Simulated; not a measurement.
# Cl_i (8-fold void) (0) in a 54-atom cell of NaCl (Fm-3m)

One charge state (0) of a self-interstitial in NaCl (Fm-3m), run in a cell of 54 host atoms with 1 Cl put in.

Main program and level: unnamed code; plane-wave PAW DFT, PBEsol and r2SCAN; relaxation and single points of a defect supercell.

### 1. Set-up

The cell holds 55 atoms: 27 Na and 28 Cl. Its edges and angles: a = 11.883 Å, b = 11.883 Å, c = 11.883 Å, α = 60.0°, β = 60.0°, γ = 60.0°. It derives from NaCl (space group Fm-3m). Nearest the centre at fractional (0.250, 0.250, 0.917): Cl55 at 0.00 Å, Na25 at 2.43 Å, Cl2 at 2.43 Å, Na19 at 2.43 Å, Na7 at 2.43 Å, Cl12 at 2.43 Å, Cl24 at 2.43 Å, Na29 at 2.43 Å.

Structure file:

```xyz
55
Lattice="0.0000 8.4029 8.4029 8.4029 0.0000 8.4029 8.4029 8.4029 0.0000" Properties=species:S:1:pos:R:3 pbc="T T T"
Na    0.0000    0.0000    0.0000
Cl    2.8010    2.8010    2.8010
Na    2.8010    2.8010    0.0000
Cl    5.6019    5.6019    2.8010
Na    5.6019    5.6019    0.0000
Cl    8.4029    8.4029    2.8010
Na    2.8010    0.0000    2.8010
Cl    5.6019    2.8010    5.6019
Na    5.6019    2.8010    2.8010
Cl    8.4029    5.6019    5.6019
Na    8.4029    5.6019    2.8010
Cl   11.2038    8.4029    5.6019
Na    5.6019    0.0000    5.6019
Cl    8.4029    2.8010    8.4029
Na    8.4029    2.8010    5.6019
Cl   11.2038    5.6019    8.4029
Na   11.2038    5.6019    5.6019
Cl   14.0048    8.4029    8.4029
Na    0.0000    2.8010    2.8010
Cl    2.8010    5.6019    5.6019
Na    2.8010    5.6019    2.8010
Cl    5.6019    8.4029    5.6019
Na    5.6019    8.4029    2.8010
Cl    8.4029   11.2038    5.6019
Na    2.8010    2.8010    5.6019
Cl    5.6019    5.6019    8.4029
Na    5.6019    5.6019    5.6019
Cl    8.4029    8.4029    8.4029
Na    8.4029    8.4029    5.6019
Cl   11.2038   11.2038    8.4029
Na    5.6019    2.8010    8.4029
Cl    8.4029    5.6019   11.2038
Na    8.4029    5.6019    8.4029
Cl   11.2038    8.4029   11.2038
Na   11.2038    8.4029    8.4029
Cl   14.0048   11.2038   11.2038
Na    0.0000    5.6019    5.6019
Cl    2.8010    8.4029    8.4029
Na    2.8010    8.4029    5.6019
Cl    5.6019   11.2038    8.4029
Na    5.6019   11.2038    5.6019
Cl    8.4029   14.0048    8.4029
Na    2.8010    5.6019    8.4029
Cl    5.6019    8.4029   11.2038
Na    5.6019    8.4029    8.4029
Cl    8.4029   11.2038   11.2038
Na    8.4029   11.2038    8.4029
Cl   11.2038   14.0048   11.2038
Na    5.6019    5.6019   11.2038
Cl    8.4029    8.4029   14.0048
Na    8.4029    8.4029   11.2038
Cl   11.2038   11.2038   14.0048
Na   11.2038   11.2038   11.2038
Cl   14.0048   14.0048   14.0048
Cl    9.8034    9.8034    4.2014
```

Screening for the image-charge correction: ε∞ = 2.56, ε0 = 6.02, from a response run on this crystal (DFPT, PBEsol) at that run's own cell.

The cell's shortest repeat is 11.9 Å.

The total moment is held at 1 μB.

### 2. Relaxation, PBEsol

Random displacements of about 0.05 Å break the site symmetry at the start, so that the relaxation can reach a distorted minimum if there is one. Forces are taken at one point at (¼, ¼, ¼). The electron count is odd, so at least one spin is unpaired; this run locks the moment at 1 μB.

q0_M1.relax/input.yaml

```yaml
crystal:
  lattice:
    - [0.0, 2.80096063, 2.80096063]
    - [2.80096063, 0.0, 2.80096063]
    - [2.80096063, 2.80096063, 0.0]
  atoms:
    - { symbol: Na, position: [0.0, 0.0, 0.0] }
    - { symbol: Cl, position: [0.5, 0.5, 0.5] }
  supercell: [3, 3, 3]
  defects: [{ interstitial: { symbol: Cl, position: [0.25, 0.25, 0.916667] } }]
basis:
  ecutwfc: 420
  xc_grid: 2
hamiltonian:
  xc: pbesol
  pseudopotentials: { kind: paw, paw: { folder: soft_1 }, xc_functional: pbe }
kpoints:
  mp_grid: { grid: [1, 1, 1], shift: [0.25, 0.25, 0.25] }
magnetization:
  spin_polarized: true
  initial_magnetization: 1
  spin_locking: { lock_magnetization: hard }
scf:
  occupations: { method: fixed }
  max_iter: 100
output:
  forces: true
  charged_corrections: { epsilon: 2.56, static_epsilon: 6.02 }
relax:
  f_tol: 0.02
  max_steps: 80
  random_displacement: { amplitude: 0.05, seed: 4923 }
checkpoint:
  write: "../q0_M1.relax.run"
  compress: false
  write_wavefunctions: true
  write_every: 100000
```

Launch:

```
> dft run input.yaml --threads 4 --pin off --max-ram 7536MiB --backend cpu --events-out ev --progress --plain --runs-dir out
```

Numbers of over 12 decimals in the logs are rounded to 6 here.

The log of the run:

```text
[... repeated set-up lines and file paths are left out, and long positions are rounded to six places ...]
Engine: dft, x86_64-unknown-linux-gnu
Pseudopotentials: kind: paw
Pseudopotential: Na, paw, valence charge 9, recommended cutoff 420 eV (normal), soft_1/Na.paw
Pseudopotential: Cl, paw, valence charge 7, recommended cutoff 420 eV (normal), soft_1/Cl.paw
Functional definition: PBEsol
  exchange = pbesol_x
  correlation = pbesol_c
Crystal: 55 atoms, lattice volume = 1186.628 Å³
Basis set: ecut = 420 eV, 23289 PW (Γ), exchange–correlation on 160×160×160 points (8 copies of the dense FFT grid, shifted against one another)
Bands: 275, of which v1, the nominal top of the filled ones, is band 220 counted from 1 (219 counted from 0)
Symmetry: 1 space group operations
k-points: 1
Non-local potential: Na, projectors of the file, l = 0: 3, l = 1: 2, l = 2: 1
Non-local potential: Cl, projectors of the file, l = 0: 2, l = 1: 2, l = 2: 1
PAW form: soft (Blöchl's): semilocal exchange-correlation on the pseudo side does not see the compensation charge
PAW frozen core: Na, regenerated for the run's functional, and the local potential with it (the file was generated under x = pbe(κ = 0.804, μ = 0.219515), c = pbe(β = 0.066725))
PAW frozen core: Cl, regenerated for the run's functional, and the local potential with it (the file was generated under x = pbe(κ = 0.804, μ = 0.219515), c = pbe(β = 0.066725))
PAW one-centre angular grid: Na, 110 points (default); XC on 64 Gauss nodes
PAW one-centre angular grid: Cl, 110 points (default); XC on 64 Gauss nodes
Initial density: superposition of atomic densities (chi_scale 0.1, normalization cell, long waves kept (reshape's long-wave potential 0.25 eV rms))
Starting moments: Σ|m| = 1 μB on 55 of 55 sites
Initial wavefunctions: pseudopotential atomic-orbital guess
Functional: x = pbesol(κ = 0.804, μ = 0.123457), c = pbesol(β = 0.046)
SCF iter   1: F=—  HF=-69671.232307 eV  |F-HF|=—  |Δ(HF+E_count)|=         —  Δρ=3.92e-2 (↑3.62e-2 ↓3.92e-2)  dr2=6.01e1  dr2_m=1.65e-1  M=1.000 μB ∫|m|=1.042 μB  β_m=0.30  ethr=3.10e-3  ⟨swp⟩=5.0  Hψ=1528  notcnv=0  defer=106
preconditioner: auto → Resta (q_TF=auto, 2.312 Å⁻¹)  ε∞=3.6  [insulator: Δε(μ)=0.278 eV  Ē_g=8.632 eV  n_scr=258 (ndim 8)  ℏωp=14.0 eV  f_vac=0.000  ε∞_Penn≈3.6]
spin=Collinear: Resta preconditioning applied to the charge; magnetization (m = ρ↑ − ρ↓) channel mixes plain (no charge-response kernel on spin).
SCF iter   2: F=—  HF=-69653.733838 eV  |F-HF|=—  |Δ(HF+E_count)|=    1.75e1  Δρ=2.34e-2 (↑2.12e-2 ↓2.34e-2)  dr2=2.39e1  dr2_m=9.68e-2  M=1.000 μB ∫|m|=1.044 μB  β_m=0.52  ethr=3.10e-3  ⟨swp⟩=2.5  Hψ=981  notcnv=0  defer=107
SCF iter   3: F=—  HF=-69643.148394 eV  |F-HF|=—  |Δ(HF+E_count)|=    1.06e1  Δρ=4.72e-3 (↑4.64e-3 ↓4.72e-3)  dr2=1.30e0  dr2_m=7.35e-3  M=1.000 μB ∫|m|=1.062 μB  β_m=0.76  ethr=3.10e-3  ⟨swp⟩=3.0  Hψ=948  notcnv=0  defer=107
SCF iter   4: F=—  HF=-69642.694947 eV  |F-HF|=—  |Δ(HF+E_count)|=   4.53e-1  Δρ=1.10e-3 (↑9.97e-4 ↓1.10e-3)  dr2=8.01e-2  dr2_m=8.72e-4  M=1.000 μB ∫|m|=1.069 μB  β_m=0.75  ethr=2.96e-4  ⟨swp⟩=3.0  Hψ=1131  notcnv=0  defer=107
SCF iter   5: F=—  HF=-69642.690379 eV  |F-HF|=—  |Δ(HF+E_count)|=   4.57e-3  Δρ=8.31e-4 (↑4.02e-4 ↓8.31e-4)  dr2=1.65e-2  dr2_m=1.28e-3  M=1.000 μB ∫|m|=1.064 μB  β_m=0.83  ethr=1.82e-5  ⟨swp⟩=3.5  Hψ=850  notcnv=0  defer=107
SCF iter   6: F=—  HF=-69642.698096 eV  |F-HF|=—  |Δ(HF+E_count)|=   7.72e-3  Δρ=1.46e-3 (↑1.87e-4 ↓1.46e-3)  dr2=3.09e-2  dr2_m=5.19e-3  M=1.000 μB ∫|m|=1.062 μB  β_m=0.63  ethr=3.76e-6  ⟨swp⟩=3.0  Hψ=687  notcnv=0  defer=107
SCF iter   7: F=—  HF=-69642.696441 eV  |F-HF|=—  |Δ(HF+E_count)|=   1.65e-3  Δρ=1.26e-4 (↑9.23e-5 ↓1.26e-4)  dr2=5.07e-4  dr2_m=2.01e-5  M=1.000 μB ∫|m|=1.063 μB  β_m=0.81  ethr=3.76e-6  ⟨swp⟩=2.0  Hψ=681  notcnv=0  defer=107
SCF iter   8: F=—  HF=-69642.697800 eV  |F-HF|=—  |Δ(HF+E_count)|=   1.36e-3  Δρ=7.13e-5 (↑3.06e-5 ↓7.13e-5)  dr2=1.23e-4  dr2_m=8.68e-6  M=1.000 μB ∫|m|=1.063 μB  β_m=0.75  ethr=1.15e-7  ⟨swp⟩=2.5  Hψ=774  notcnv=0  defer=107
SCF iter   9: F=—  HF=-69642.697816 eV  |F-HF|=—  |Δ(HF+E_count)|=   1.68e-5  Δρ=1.40e-5 (↑1.25e-5 ↓1.40e-5)  dr2=7.56e-6  dr2_m=9.09e-8  M=1.000 μB ∫|m|=1.063 μB  β_m=0.82  ethr=2.28e-9  ⟨swp⟩=3.0  Hψ=1825  notcnv=0
SCF iter  10: F=-69642.697825 eV  HF=-69642.697825 eV  |F-HF|=4.27e-7  |Δ(HF+E_count)|=   8.30e-6  Δρ=5.47e-6 (↑3.31e-6 ↓5.47e-6)  dr2=8.39e-7  dr2_m=4.96e-8  M=1.000 μB ∫|m|=1.063 μB  ethr=1.72e-9  ⟨swp⟩=4.0  Hψ=1387  notcnv=0
SCF 1 converged in 10 iterations: F = -69642.697825 eV  dr2 = 8.39e-7
  greatest PAW one-centre occupation: 0.999 electrons in one spin orbital (limit 2), on the Na atom at site 6 (counted from 0), in its partial waves of l = 0
relax step   1: F+E_penalty+E_count = -69642.69782508 eV  Δ(F+E_penalty+E_count) = +0.000e0 eV  max|allowed force component| = 2.449e0 eV/Å  Δτ_max = 0.0000 Å  (10 SCF iters, dr2 threshold 1.00e-5 eV, accepted)
[... the SCF cycles and remarks between the steps are left out from here to the last step ...]
relax step   2: F+E_penalty+E_count = -69644.91430540 eV  Δ(F+E_penalty+E_count) = -2.216e0 eV  max|allowed force component| = 1.171e0 eV/Å  Δτ_max = 0.1962 Å  (6 SCF iters, dr2 threshold 1.00e-4 eV, accepted)
relax step   3: F+E_penalty+E_count = -69645.88597286 eV  Δ(F+E_penalty+E_count) = -9.717e-1 eV  max|allowed force component| = 5.205e-1 eV/Å  Δτ_max = 0.1949 Å  (6 SCF iters, dr2 threshold 8.58e-5 eV, accepted)
relax step   4: F+E_penalty+E_count = -69646.20683705 eV  Δ(F+E_penalty+E_count) = -3.209e-1 eV  max|allowed force component| = 3.128e-1 eV/Å  Δτ_max = 0.1981 Å  (6 SCF iters, dr2 threshold 5.35e-5 eV, accepted)
relax step   5: F+E_penalty+E_count = -69646.33799830 eV  Δ(F+E_penalty+E_count) = -1.312e-1 eV  max|allowed force component| = 1.390e-1 eV/Å  Δτ_max = 0.2000 Å  (6 SCF iters, dr2 threshold 1.93e-5 eV, accepted)
relax step   6: F+E_penalty+E_count = -69646.41929562 eV  Δ(F+E_penalty+E_count) = -8.130e-2 eV  max|allowed force component| = 1.211e-1 eV/Å  Δτ_max = 0.1949 Å  (6 SCF iters, dr2 threshold 3.81e-6 eV, accepted)
relax step   7: F+E_penalty+E_count = -69646.47856723 eV  Δ(F+E_penalty+E_count) = -5.927e-2 eV  max|allowed force component| = 5.996e-2 eV/Å  Δτ_max = 0.2000 Å  (7 SCF iters, dr2 threshold 2.90e-6 eV, accepted)
relax step   8: F+E_penalty+E_count = -69646.49271174 eV  Δ(F+E_penalty+E_count) = -1.414e-2 eV  max|allowed force component| = 6.419e-2 eV/Å  Δτ_max = 0.1275 Å  (6 SCF iters, dr2 threshold 8.81e-7 eV, accepted)
relax step   9: F+E_penalty+E_count = -69646.49307367 eV  Δ(F+E_penalty+E_count) = -3.619e-4 eV  max|allowed force component| = 6.596e-2 eV/Å  Δτ_max = 0.0360 Å  (6 SCF iters, dr2 threshold 1.01e-6 eV, accepted)
relax step  10: F+E_penalty+E_count = -69646.49412916 eV  Δ(F+E_penalty+E_count) = -1.055e-3 eV  max|allowed force component| = 3.909e-2 eV/Å  Δτ_max = 0.0337 Å  (6 SCF iters, dr2 threshold 4.35e-6 eV, accepted)
relax step  11: F+E_penalty+E_count = -69646.49803757 eV  Δ(F+E_penalty+E_count) = -3.908e-3 eV  max|allowed force component| = 4.111e-2 eV/Å  Δτ_max = 0.0915 Å  (7 SCF iters, dr2 threshold 5.37e-7 eV, accepted)
relax step  12: F+E_penalty+E_count = -69646.51560212 eV  Δ(F+E_penalty+E_count) = -1.756e-2 eV  max|allowed force component| = 1.076e-1 eV/Å  Δτ_max = 0.1777 Å  (8 SCF iters, dr2 threshold 5.93e-7 eV, accepted)
relax step  13: F+E_penalty+E_count = -69646.55737229 eV  Δ(F+E_penalty+E_count) = -4.177e-2 eV  max|allowed force component| = 1.199e-1 eV/Å  Δτ_max = 0.2000 Å  (7 SCF iters, dr2 threshold 1.16e-5 eV, accepted)
relax step  14: F+E_penalty+E_count = -69646.58232393 eV  Δ(F+E_penalty+E_count) = -2.495e-2 eV  max|allowed force component| = 1.206e-1 eV/Å  Δτ_max = 0.1951 Å  (7 SCF iters, dr2 threshold 1.44e-5 eV, accepted)
relax step  15: F+E_penalty+E_count = -69646.59067904 eV  Δ(F+E_penalty+E_count) = -8.355e-3 eV  max|allowed force component| = 4.688e-2 eV/Å  Δτ_max = 0.0502 Å  (5 SCF iters, dr2 threshold 1.45e-5 eV, accepted)
SCF iter   1: F=—  HF=-69646.591099 eV  |F-HF|=—  |Δ(HF+E_count)|=         —  Δρ=2.99e-4 (↑2.25e-4 ↓2.99e-4)  dr2=2.12e-3  dr2_m=1.02e-4  M=1.000 μB ∫|m|=1.077 μB  β_m=0.30  ethr=4.38e-6  ⟨swp⟩=5.0  Hψ=1027  notcnv=0  defer=107
SCF iter   2: F=—  HF=-69646.590670 eV  |F-HF|=—  |Δ(HF+E_count)|=   4.29e-4  Δρ=2.09e-4 (↑1.60e-4 ↓2.09e-4)  dr2=9.79e-4  dr2_m=5.27e-5  M=1.000 μB ∫|m|=1.077 μB  β_m=0.62  ethr=4.83e-7  ⟨swp⟩=1.5  Hψ=672  notcnv=0  defer=107
SCF iter   3: F=—  HF=-69646.590315 eV  |F-HF|=—  |Δ(HF+E_count)|=   3.55e-4  Δρ=2.34e-5 (↑2.08e-5 ↓2.34e-5)  dr2=2.24e-5  dr2_m=1.47e-6  M=1.000 μB ∫|m|=1.077 μB  β_m=0.66  ethr=2.23e-7  ⟨swp⟩=2.5  Hψ=853  notcnv=0  defer=102
SCF iter   4: F=—  HF=-69646.591214 eV  |F-HF|=—  |Δ(HF+E_count)|=   9.00e-4  Δρ=6.86e-6 (↑6.81e-6 ↓6.86e-6)  dr2=1.85e-6  dr2_m=1.53e-7  M=1.000 μB ∫|m|=1.077 μB  β_m=0.74  ethr=5.11e-9  ⟨swp⟩=2.0  Hψ=764  notcnv=0  defer=95
SCF iter   5: F=—  HF=-69646.591215 eV  |F-HF|=—  |Δ(HF+E_count)|=   3.74e-7  Δρ=1.99e-6 (↑1.96e-6 ↓1.99e-6)  dr2=1.47e-7  dr2_m=2.98e-9  M=1.000 μB ∫|m|=1.077 μB  β_m=0.87  ethr=4.21e-10  ⟨swp⟩=2.5  Hψ=797  notcnv=0  defer=95
iter 6 did not close the SCF: its close was put off for a magnetic moment that had not settled (scf_convergence_deferred on its scf_iter line)
SCF iter   6: F=-69646.591215 eV  HF=-69646.591215 eV  |F-HF|=2.97e-8  |Δ(HF+E_count)|=   6.60e-8  Δρ=9.83e-7 (↑6.42e-7 ↓9.83e-7)  dr2=4.81e-8  dr2_m=9.84e-10  M=1.000 μB ∫|m|=1.077 μB  β_m=0.77  ethr=2.28e-11  ⟨swp⟩=4.0  Hψ=1537  notcnv=0
SCF iter   7: F=-69646.591215 eV  HF=-69646.591215 eV  |F-HF|=6.69e-10  |Δ(HF+E_count)|=   6.00e-9  Δρ=2.45e-7 (↑2.03e-7 ↓2.45e-7)  dr2=3.28e-9  dr2_m=3.99e-11  M=1.000 μB ∫|m|=1.077 μB  ethr=1.10e-11  ⟨swp⟩=2.0  Hψ=1401  notcnv=0
SCF 16 converged in 7 iterations: F = -69646.591215 eV  dr2 = 3.28e-9
relax step  16: F+E_penalty+E_count = -69646.59121468 eV  Δ(F+E_penalty+E_count) = -5.356e-4 eV  max|allowed force component| = 4.704e-3 eV/Å  Δτ_max = 0.0107 Å  (7 SCF iters, accepted)
NSCF: frozen V_eff on 1 k-points
the band table was solved once a step of the walk had ended and its energy, with any forces and stress, was formed, with the checks that follow a solve (2665 applications of the Hamiltonian). They found nothing against the state; [...]
SCF converged after 7 iterations
Stability checked in part: among states of this total moment the steps that led to this state did not find it unstable. No probe was made; neither looks for a lower state of another moment (fixed_total_moment; see scf.lower_state_search)
Magnetization: 1.0000 μB (220.0000 up, 219.0000 down)
Absolute magnetization: 1.0769 μB (∫|ρ↑−ρ↓|, with the PAW one-centre terms)
Spin contamination: 0.0014 ħ² per cell (⟨S²⟩ above its minimum at these occupations)
Per-site moments (μB) at R_I (Å): [(-1.0219674234865389e-5, 1.136069), (-0.000150805, 1.136878), (-7.73989646651981e-6, 1.136878), [... 52 left out ...]
Free energy (F): -69646.591215 eV
Harris-Foulkes:  -69646.591215 eV  (|F-HF|=6.69e-10)
Internal energy: -69646.591215 eV  (E = F + TS)
E sigma→0 (E₀):  -69646.591215 eV
Fermi energy:    2.972430 (↑ 2.972430, ↓ 1.570374) eV
--- Per-component energies (eV) ---
  E_band       = -6225.283506
  E_kinetic    = 7363.684377
  E_local      = -45091.544299  (includes V_loc(G=0)·N_el)
  E_nonlocal   = 8414.452735
  E_hartree    = 15181.877021
  E_xc         = -3983.929239
  E_vxc        = -4549.595514  (∫ρ·V_xc dr)
  E_paw        = -25621.379769  (= ΣΔE_a)
  E_vpaw       = -2726.038917  (= ΣTr[D̂ρ^β])
  E_aug_tail   = 0.003762  (compensation charges beyond the density's cutoff)
  E_ewald      = -25913.428638
  E_core_change = 3.672835  (= ΣΔE_core)
  E_smearing   = -0.000000  (= −TS)
  E_closure    = 0.000000  (closes the sum)
  Σ components = -69646.591215   (vs F -69646.591215, Δ=0.00e0)
--- Forces (eV/Å), atoms counted from 1 ---
  atom   1  Na     0.00083269    -0.00033580     0.00081630
  atom   2  Cl     0.00123119    -0.00111033    -0.00015930
  [... 3 atoms left out ...]
  atom   6  Cl     0.00125335    -0.00124898    -0.00030569
  atom   7  Na    -0.00153463     0.00163045    -0.00194682
  [... 4 atoms left out ...]
  atom  12  Cl    -0.00026459     0.00019978    -0.00017908
  [... 6 atoms left out ...]
  atom  19  Na     0.00051148    -0.00014485     0.00087494
  atom  20  Cl     0.00110661     0.00131742    -0.00010291
  [... 3 atoms left out ...]
  atom  24  Cl     0.00419945    -0.00415351    -0.00088252
  atom  25  Na    -0.00276021     0.00460677    -0.00020819
  [... 3 atoms left out ...]
  atom  29  Na    -0.00453983     0.00263020     0.00043878
  [... 25 atoms left out ...]
  atom  55  Cl    -0.00470462     0.00456509     0.00074916
  max |Σ_I F_I| component: 1.72e-5 eV/Å
--- Band table (eV) ---
  k-point 0 ↑: bands = ["-47.3528", "-47.3299", "-47.3237", "-47.3233", [... 267 left out ...] "11.1593", "11.1885", "11.2751", "11.2817"]
  k-point 0 ↓: bands = ["-47.3528", "-47.3299", "-47.3239", "-47.3236", [... 267 left out ...] "11.1628", "11.1928", "11.2784", "11.2831"]
--- Relaxed structure (16 steps of the walk, 16 accepted, 0 SCFs on fresh bases) ---
  F+E_penalty+E_count = -69646.59121468 eV   max|allowed force component| = 4.704e-3 eV/Å
  atoms:
    - { symbol: Na, position: [0.001106, 0.002611, 0.000260] }
    - { symbol: Cl, position: [0.160694, 0.170798, 0.172907] }
    [... 3 atoms left out ...]
    - { symbol: Cl, position: [0.160516, 0.170738, 0.829176] }
    - { symbol: Na, position: [-0.001134, 0.336063, -0.000693] }
    [... 4 atoms left out ...]
    - { symbol: Cl, position: [0.142966, 0.520798, 0.834894] }
    [... 6 atoms left out ...]
    - { symbol: Na, position: [0.340142, 0.012138, -0.009393] }
    - { symbol: Cl, position: [0.494354, 0.169520, 0.174356] }
    [... 3 atoms left out ...]
    - { symbol: Cl, position: [0.608713, 0.055266, 0.834768] }
    - { symbol: Na, position: [0.315128, 0.348857, 0.031697] }
    [... 3 atoms left out ...]
    - { symbol: Na, position: [0.314917, 0.348614, 0.638098] }
    [... 25 atoms left out ...]
    - { symbol: Cl, position: [0.391782, 0.271833, 0.834974] }
```

Wall time 2.9 min (4 threads of Intel Xeon 6975P-C (Granite Rapids), shared host); peak memory 3.5 GiB.

Relaxation path:

| step | energy less that of the first step (eV) | largest force component (eV/Å) |
| --- | --- | --- |
| 1 | 0.0000 | 2.4493 |
| 2 | -2.2165 | 1.1715 |
| 3 | -3.1881 | 0.5205 |
| 4 | -3.5090 | 0.3128 |
| 5 | -3.6402 | 0.1390 |
| 6 | -3.7215 | 0.1211 |
| 7 | -3.7807 | 0.0600 |
| 8 | -3.7949 | 0.0642 |
| 9 | -3.7952 | 0.0660 |
| 10 | -3.7963 | 0.0391 |
| 11 | -3.8002 | 0.0411 |
| 12 | -3.8178 | 0.1076 |
| 13 | -3.8595 | 0.1199 |
| 14 | -3.8845 | 0.1206 |
| 15 | -3.8929 | 0.0469 |
| 16 | -3.8934 | 0.0047 |

The atoms that moved most (Å, from the sites as typed, ahead of the random displacement):

| atom | dx | dy | dz | length |
| --- | --- | --- | --- | --- |
| Cl55 | -0.504 | 0.504 | 1.374 | 1.547 |
| Cl24 | -0.925 | 0.925 | -0.024 | 1.308 |
| Na41 | -0.356 | -0.213 | -0.027 | 0.416 |
| Na37 | 0.213 | 0.355 | -0.023 | 0.415 |
| Na29 | -0.112 | -0.396 | -0.028 | 0.412 |
| Na25 | 0.396 | 0.112 | -0.024 | 0.412 |
| Cl12 | 0.187 | -0.187 | -0.026 | 0.266 |
| Cl54 | -0.175 | 0.175 | -0.025 | 0.249 |

The largest force component ends at 0.0047 eV/Å, within the tolerance of 0.02 eV/Å. The energy fell by 3.89 eV, counted from the randomly displaced start.

Neighbours of Cl55 at the end:

| atom | distance (Å) |
| --- | --- |
| Na25 | 2.512 |
| Na29 | 2.512 |
| Cl24 | 2.576 |
| Na19 | 2.893 |
| Na47 | 2.896 |
| Cl12 | 2.958 |
| Cl2 | 3.544 |
| Cl28 | 3.545 |
| Cl6 | 3.546 |
| Cl30 | 3.548 |

[end of part 1 of 2]

[Logs are printed without paths, hosts, clocks, repeated set-up lines and the standing remarks that a program may print on its own settings, such as how far it seeks lower states.]

[Hosts, paths, dates, database ids (printed as entryN), source tags and the programs' standing remarks are cut or masked in the printed files.]

[A defect's name tells the site on which it was built; relaxed atoms can leave that site.]

[For some hosts the program warned that the k-mesh of the response run may be too coarse for force constants and the static dielectric constant; such warnings are not shown here.]
